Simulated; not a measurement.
**Predicting a coupling of MnS from a short series in U**

One exchange coupling of MnS was computed for several values of U. Fit a simple law to all rows but one, and predict the row left out.

Program: an electronic-structure code. Level of theory: PBEsol with U = 4 eV on Mn d; plane-wave spin-polarised DFT, collinear, PAW, exchange couplings from one run's states; PAW set soft_1. Results are calculated unless marked as measured.

In doubt: couplings from runs with rigid moments are approximate, which bears on exchange couplings and what follows from them; warnings of the run leave room for a lower electronic state (in some of the runs), so energies may not be the lowest and differences between runs may mislead.

## Step 1: Starting point

The structure is trigonal, space group R-3m (No. 166). Conventional cell: a = 3.660 Å, b = 3.660 Å, c = 8.913 Å, α = 90.00°, β = 90.00°, γ = 120.00°. Nearest to Mn lie 6 S at 2.58 Å. S has 6 Mn at 2.58 Å nearest. Farther neighbours and most contacts between anions are not listed.

## Step 2: The reference run

The input, input.yaml:

```yaml
crystal:
  lattice:
    - [1.8299960137, 1.0565486912, 5.9418405555]
    - [-1.8299960137, 1.0565486912, 5.9418405555]
    - [0.0, -2.1130973823, 5.9418405555]
  atoms:
    - { symbol: Mn, position: [0.0, 0.0, 0.0], spin: 4.4 }
    - { symbol: Mn, position: [0.5, 0.5, 0.5], spin: -4.4 }
    - { symbol: S, position: [0.74999955, 0.74999955, 0.74999955] }
    - { symbol: S, position: [0.25000045, 0.25000045, 0.25000045] }
magnetization:
  spin_polarized: true
kpoints:
  mp_grid: { grid: [10, 10, 10] }
  band_path:
    path:
      - [0.0, 0.0, 0.0]
      - [0.5, 0.5, 0.5]
      - [0.812254538, 0.187745462, 0.5]
      - [0.5, -0.187745462, 0.187745462]
      - [0.5, 0.0, 0.0]
      - [0.0, 0.0, 0.0]
      - [0.343872731, -0.343872731, 0.0]
    npoints: 11
hamiltonian:
  xc: pbesol
  hubbard:
    sites: [{ species: Mn, l: d, u_eff: 4.0, starting_ns: occupation_matrices }]
    projectors: ortho-atomic
  pseudopotentials: { kind: paw, paw: { folder: soft_1 }, xc_functional: pbe }
scf:
  occupations: { method: fermi_dirac, width: 0.05 }
  lower_state_search: "off"
output:
  write_bands: true
  eigenstates:
    nscf_kmesh: { grid: [10, 10, 10] }
    top_band: c42
    exchange_couplings: { magnetic: [{ species: Mn }], moments: rigid }
checkpoint:
  read: ground.run
```

The run is started by

```console
dft run input.yaml --threads 4 --pin off --max-ram 8192MiB --backend cpu --events-out ev --progress --plain --runs-dir out
```

Numbers of over 12 decimals in the logs are rounded to 6 here.

The log of the run:

```text
[...]
k-point 1 ↑: bands = [... 17 lower, 8.5566, 8.6481, 8.9950, 9.2789, 12.8510, 12.9940, 13.0867, 13.4271, ... 6 higher]
  k-point 2 ↑: bands = [... 17 lower, 7.6684, 8.2937, 8.9893, 9.1837, 12.7404, 12.8380, 13.3281, 13.4755, ... 6 higher]
  k-point 115 ↓: bands = [... 17 lower, 8.1013, 8.1013, 9.7949, 9.7949, 12.6499, 12.8378, 12.8378, 13.5595, ... 6 higher]
Occupation matrices written to <dir>
[key lines of the parts left out:]
SCF converged after 12 iterations
Magnetization: 0.0000 μB (21.0000 up, 21.0000 down)
Free energy (F): -9507.372686 eV
Fermi energy:    10.876967 eV
```

Wall time 44 s (4 threads of Intel Xeon 6975P-C (Granite Rapids), shared host); peak memory 1.1 GiB; 2.7 min of CPU time.

The state is antiferromagnetic, the couplings are taken by the formula for rigid moments, and E = −Σ J_ij e_i·e_j over ordered pairs of unit vectors. The series follows the Mn–Mn pairs at 5.17 Å that are the strongest in this run. The other runs read the same saved state with another U_eff and converge it again.

## Step 3: The series

| U (eV) | J (meV) | mean-field temperature (K) | largest moment (μB) | cheapest rotation on the mesh | gap |
| --- | --- | --- | --- | --- | --- |
| 0 | -8.006 | 357 | 4.10 | not negative | open |
| 2 | -6.022 | 255 | 4.27 | not negative | open |
| 3 | ? | ? | ? | ? | ? |
| 4 | -3.755 | 153 | 4.38 | not negative | open |
| 5 | -2.774 | 110 | 4.42 | not negative | open |
| 6 | -1.928 | 73.5 | 4.46 | not negative | open |

The cheapest rotation is the lowest energy of a small turn of the moments; a negative one marks a state that is not the lowest by its couplings. Wanted: J at U = 3 eV.

## Step 4: The fit

As a first guess: antiferromagnetic exchange by virtual hops, direct or through an anion, goes as t²/(U + Δ) in its simplest form, with a hopping t and an offset Δ that U does not change. Then 1/|J| is a straight line in U: 1/|J| = a + b U.

| x = U | y = 1/\|J\| | x − x̄ | y − ȳ | fit |
| --- | --- | --- | --- | --- |
| 0 | 0.1249 | -3.4 | -0.162 | 0.07802 |
| 2 | 0.1661 | -1.4 | -0.121 | 0.2011 |
| 4 | 0.2663 | 0.600 | -0.0210 | 0.3242 |
| 5 | 0.3605 | 1.6 | 0.0732 | 0.3858 |
| 6 | 0.5187 | 2.6 | 0.231 | 0.4473 |

With x̄ = 3.4 and ȳ = 0.2873, least squares gives b = Σ(x − x̄)(y − ȳ)/Σ(x − x̄)² = 0.06155 and a = ȳ − b x̄ = 0.07802. At x = 3 the line gives y = 0.2627, so J = -3.81 meV.

## Step 5: What came out

```
J predicted by the fit                     : -3.81 meV
J of the withheld run                      : -4.85 meV
mean-field temperature of the withheld run : 201 K
largest moment of the withheld run         : 4.33 μB
its cheapest rotation and gap              : not negative, open
```

What this shows: The fit predicts -3.81 meV, and the withheld run gave -4.85 meV: a miss of 22 %. The line holds the rows used within 61 % of J, so this law does not describe the series. No offset Δ is read from this fit. A straight line in J itself holds these rows as well or better (within 6 %), so the series does not single out the hopping form. In 3 of the 6 runs the program gave no Tyablikov temperature (mean unsettled). At constrained moments the reference run gives -2.92 meV for these pairs.

**Limits.** Leaving out the upper third of the empty bands moves the rigid couplings by up to 16 % in these runs, a measure of how firm the rows are. Couplings at rigid moments can miss size and sign. Temperatures are mean-field values for classical spins, which lie above the model's own transition. Against total energies, these couplings put the other orders at 0.89 meV («antiferro q=(0,1/2,1/2) +−−+», self-consistent 0.74), 18 meV («antiferro q=(0,0,1/2) +−+−», self-consistent 17), 40 meV («antiferro q=(0,1/2,1/2) +−+−», self-consistent 43) and 65 meV («ferro ++», self-consistent 64) a magnetic atom above «antiferro +−» (free energies at a smearing of 0.05 eV; pairs out to 11.5 Å, the last 1 Å of which moves the sums by up to 0.48 meV; q in fractions of the reciprocal vectors of the smallest cell). The cell is a computed entry of a database, at its computed volume; whether it is the phase that this substance takes at low temperature was not checked, so the results belong to this structure alone. The program's own search for lower states was off in the run that this rests on.

[Logs and program files are shortened in this print: banners, set-up blocks, solver, clock and traceback lines can be left out without a mark of their own.]

[Logs are printed without paths, hosts, clocks, repeated set-up lines and the standing remarks that a program may print on its own settings, such as how far it seeks lower states.]

[Hosts, paths, dates, database ids (printed as entryN), source tags and the programs' standing remarks are cut or masked in the printed files.]

[Where a cell is said to come from a database of computed structures, the database is the Materials Project.]
